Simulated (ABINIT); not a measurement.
## BeTe (F-43m): ε∞ against volume

The cell of BeTe (F-43m) is scaled evenly and the response computed anew at each volume, on one mesh.

Cell: a, b, c = 3.917, 3.917, 3.917 Å (primitive vectors), 2 atoms.

Method: ABINIT 10.8.3, PBE, independent particles, k-mesh 10×10×10, Lorentzian half width 0.04 eV.

Launch of the response step: `optic optic.abi`. The series took 4.3 min in all, its band step included, on 4 threads of Intel(R) Xeon(R) Processor @ 2.70GHz, with other jobs on the host.

```
V/V₀  V (Å³, primitive cell)      ε∞
0.94                   39.96       ?
0.97                   41.23  8.0069
1.00                   42.51  7.9397
1.03                   43.78  7.8821
1.06                   45.06  7.8359
```

For small changes the quantity should be close to linear in ln V.

Working, on the rows shown:

| x = ln(V/V₀) | y = ε∞ |
| --- | --- |
| -0.0304592 | 8.0069 |
| 0 | 7.9397 |
| 0.0295588 | 7.8821 |
| 0.0582689 | 7.8359 |

Means: x̄ = 0.014342, ȳ = 7.9162. Σ(x − x̄)(y − ȳ) = -0.008447, Σ(x − x̄)² = 0.004374. Slope = -0.008447 / 0.004374 = -1.931; intercept = ȳ − slope · x̄ = 7.9438. The line misses the rows shown by at most 0.0047.

**Question.** What does the fit predict for the withheld row, and how well does it do?

**Answer.** At x = -0.061875 the line gives y = 8.0633. The run gave 8.0808, so the extrapolation is off by 0.017, 7 % of the range in the table. Beyond its data the fit drifts from the curve.

Between the rows on either side of x = 0 the slope is (7.8821 − 8.0069) / (0.029559 − (-0.030459)) = -2.079. So d ln ε∞/d ln V = -0.26 at V₀: ε∞ rises under slight compression. Fixed polarisabilities with Lorentz local fields (Clausius-Mossotti) would give −(ε − 1)(ε + 2)/3ε = -2.90, so the polarisability itself falls as the cell is compressed. The cell comes from an older database entry, whose edges can be off by a per cent or so. Excitons are left out and so are local fields; PBE gaps are as a rule too small. The values come from a sum over the points of one k-mesh and carry its error, which grows as the direct gap shrinks. Spin-orbit coupling is left out.

[Logs are printed without paths, hosts, clocks, repeated set-up lines and the standing remarks that a program may print on its own settings, such as how far it seeks lower states.]
